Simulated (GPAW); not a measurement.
# The G₀W₀ gap of rutile SnO₂ from self-energies at the two band edges

Tin dioxide in the rutile structure serves as a transparent electrode and as a gas-sensing material, and its transparency depends on its wide gap. A PBE calculation makes that gap far too small. The G₀W₀ method corrects it with a few matrix elements at each band edge, and this page follows them from the PBE gap to the quasiparticle gap. It then asks whether a simple model for the frequency dependence of the screening is good enough here. The first attempt below contains an error, which a check exposes and which is corrected before any comparison is made.

## From Kohn-Sham levels to quasiparticles

An added electron or hole feels the self-energy Σ, which depends on the energy E of the particle. The Kohn-Sham equation has the static potential V_xc in its place. If the Kohn-Sham orbitals are kept as they are and the difference is treated to first order, each level ε moves to

E = ε + ⟨Σ(E) − V_xc⟩

The self-energy has two parts, Σ = Σ^x + Σ^c. The first is bare exchange, which does not depend on energy. The second is correlation, which contains the screening by the other electrons. Here G and W are built once from PBE, and the frequency dependence of the screening is reduced to a single pole, fitted at zero and at one imaginary frequency (the Godby-Needs plasmon-pole model).

| quantity | symbol | value | unit | origin |
| --- | --- | --- | --- | --- |
| origin of the cell | cell | measured (diffraction) | – | structure |
| k-point mesh of the calculation | k | 4×4×6 | – | setting of the run |
| bands in the sums | N_b | 213 | – | setting of the run |
| cutoff of the screening | E^χ | 120 | eV | setting of the run |
| frequency treatment | ω | Godby-Needs plasmon pole | – | setting of the run |
| k-point of the valence-band top (fractional) | k_v | (0, 0, 0) | – | computed [1] |
| Kohn-Sham level, valence-band top | ε_v | 6.074 | eV | computed [1] |
| exchange self-energy, valence-band top | Σ^x_v | −27.152 | eV | computed [1] |
| correlation self-energy at the Kohn-Sham level, valence-band top | Σ^c_v | 5.043 | eV | computed [1] |
| exchange-correlation potential, valence-band top | V^xc_v | −21.162 | eV | computed [1] |
| renormalisation factor, valence-band top | Z_v | 0.778 | – | computed [1] |
| k-point of the conduction-band bottom (fractional) | k_c | (0, 0, 0) | – | computed [1] |
| Kohn-Sham level, conduction-band bottom | ε_c | 7.386 | eV | computed [1] |
| exchange self-energy, conduction-band bottom | Σ^x_c | −14.483 | eV | computed [1] |
| correlation self-energy at the Kohn-Sham level, conduction-band bottom | Σ^c_c | −2.817 | eV | computed [1] |
| exchange-correlation potential, conduction-band bottom | V^xc_c | −18.524 | eV | computed [1] |
| renormalisation factor, conduction-band bottom | Z_c | 0.839 | – | computed [1] |
| gap on the mesh from a smaller basis (75 bands, screening cutoff 60 eV), to show the drift | E_g^small | 3.041 | eV | computed [1] |

[1] Computed: GPAW 26.7.0, G0W0 on PBE, plane waves, PAW.

Both band edges lie at Γ. The absolute levels depend on the zero of the potential, so only their differences have meaning.

## First attempt

The Kohn-Sham gap is

E_g^KS = ε_c − ε_v = 7.386 eV − 6.074 eV = 1.312 eV

The correction at each edge is Δ = Σ^x + Σ^c − V^xc, with Σ^c taken at the Kohn-Sham level:

Δ_v = −27.152 eV + 5.043 eV + 21.162 eV = −0.947 eV

Δ_c = −14.483 eV − 2.817 eV + 18.524 eV = 1.224 eV

The valence edge moves down and the conduction edge moves up. The gap opens by the difference,

δE_g = Δ_c − Δ_v = 1.224 eV + 0.947 eV = 2.171 eV

which gives

E_g^GW = 1.312 eV + 2.171 eV = 3.483 eV

Nothing in the size of this number gives it away, since it is a plausible gap for a transparent oxide.

## Putting the result back

A solution of the quasiparticle equation must reproduce itself when it is inserted on the right-hand side. Close to ε the self-energy is nearly linear in energy:

Σ(E) ≈ Σ(ε) + Σ′ (E − ε)

The slope follows from the tabulated renormalisation factor, Z = 1/(1 − Σ′). At the valence edge it is

Σ′_v = 1 − 1/Z_v = 1 − 1/0.778 = −0.285

With the level lowered by 0.947 eV, this slope raises the self-energy by about 0.27 eV. The right-hand side then gives a shift of about −0.68 eV, not the −0.947 eV that was put in. The first result does not solve the equation.

## The fault and its repair

The first attempt took Σ at the Kohn-Sham energy, whereas the equation asks for it at the quasiparticle energy. Inserting the linear form and solving for E gives

E = ε + Z Δ

Because Σ′ is negative near the gap, Z lies between 0 and 1 and reduces both shifts. At the valence edge the shift becomes about −0.74 eV, and this value reproduces itself when put back, as the solution of the linear equation must.

The opening of the gap is therefore

δE_g = Z_c Δ_c − Z_v Δ_v = 0.839 × 1.224 eV + 0.778 × 0.947 eV = 1.764 eV

and the quasiparticle gap is

E_g^GW = 1.312 eV + 1.764 eV = 3.076 eV

The earlier number is the gap with Z set to one:

E_g^(Z=1) = 1.312 eV + 1.224 eV + 0.947 eV = 3.483 eV

Leaving out Z thus overstates the gap by 0.407 eV.

To carry the correction to a dense band path, one moves the conduction bands up rigidly by δE_g, a scissors shift. Since both edges are at Γ, a point of the mesh, the gap itself needs no such transfer.

## Exchange against screening

With bare exchange alone, the gap would be

E_g^x = 1.312 eV + (−14.483 + 18.524) eV − (−27.152 + 21.162) eV = 11.34 eV

The share of this opening that survives in the final result is

f = δE_g/(E_g^x − E_g^KS) = 1.764 eV/(11.34 eV − 1.312 eV) = 0.176

Correlation lifts the valence edge and lowers the conduction edge, and so cancels most of what exchange does. The factor Z reduces the remainder further, so f measures both effects together.

The sums over empty bands and plane waves are finite. A smaller basis, with 75 bands and a screening cutoff of 60 eV, gives 3.041 eV, which is 0.035 eV below the present gap. Larger cutoffs raise the gap further, by more than this drift, so the present value isn't the basis limit.

| step | symbol | value | unit |
| --- | --- | --- | --- |
| Kohn-Sham gap on the mesh | E_g^KS | 1.312 | eV |
| unrenormalised correction, valence | Δ_v | −0.947 | eV |
| unrenormalised correction, conduction | Δ_c | 1.224 | eV |
| opening of the gap | δE_g | 1.764 | eV |
| quasiparticle gap on the mesh | E_g^GW | 3.076 | eV |
| gap with bare exchange alone | E_g^x | 11.34 | eV |
| share of the exchange opening that survives | f | 0.176 | – |
| slope of the self-energy at the valence edge | Σ'_v | −0.285 | – |
| gap with Z set to one | E_g^Z=1 | 3.483 | eV |

## Against full frequency dependence

The reference is a computed gap too: the same kind of G₀W₀ calculation, with the full frequency dependence of the screening in place of the single pole.

| quantity | estimate | reference | unit | estimate less reference |
| --- | --- | --- | --- | --- |
| gap on the mesh, against the same calculation with full frequency dependence | 3.076 | 3.053 (a) | eV | +0.023 |

(a) Full calculation, as in [1].

The plasmon-pole gap is higher by 0.023 eV. Both runs use the same mesh, bands and cutoff, so the difference comes from the treatment of the frequency. It is small beside the opening of the gap, and the single pole is good enough for this gap.

## What the agreement says about SnO₂

The band edges of SnO₂ consist mainly of oxygen 2p states at the top of the valence band and tin 5s states at the bottom of the conduction band. The filled tin 4d states lie far below the valence edge. The full calculation places both edges slightly lower than the single pole does, the conduction edge by about 0.03 eV and the valence edge by about 0.01 eV, so part of the difference cancels in the gap. A single pole serves less well where low-lying interband structure matters.

The agreement supports the frequency model, not the absolute gap. Both calculations start from PBE, whose small gap makes the screening too strong and tends to leave the G₀W₀ gap too small. The coarse mesh acts in the same direction: a still coarser one gives a smaller gap.

Nor is this gap the onset of strong optical absorption. In rutile SnO₂ the direct transition between the band edges is dipole-forbidden, so strong absorption begins at higher photon energy.

Measured cost of this study's runs, whether or not they are used above (GPAW, PBE, SnO2, 6 atoms, cutoff 600 eV), all on 8 MPI ranks of Arm Neoverse V2, shared host:

| run | k-mesh | bands | screening cutoff | frequencies | wall time |
| --- | --- | --- | --- | --- | --- |
| SCF | 6×6×8 | – | – | – | 25 s |
| bands | – | – | – | – | 21 s |
| states at fixed density | 4×4×6 | 469 | – | – | 60 s |
| G0W0 | 4×4×6 | 75 | 60 eV | plasmon pole | 62 s |
| G0W0 | 4×4×6 | 213 | 120 eV | plasmon pole | 4.3 min |
| G0W0 | 4×4×6 | – | 200 eV | plasmon pole | 22 min |
| G0W0 | 4×4×6 | 213 | 120 eV | full frequency | 6 min |
| states at fixed density | 2×2×4 | 223 | – | – | 27 s |
| G0W0 | 2×2×4 | 213 | 120 eV | plasmon pole | 30 s |

Each time is that of one step. Some steps read the files of earlier runs, which need not all be listed here.

[Starting structures of one or more of these runs were taken from the Crystallography Open Database.]
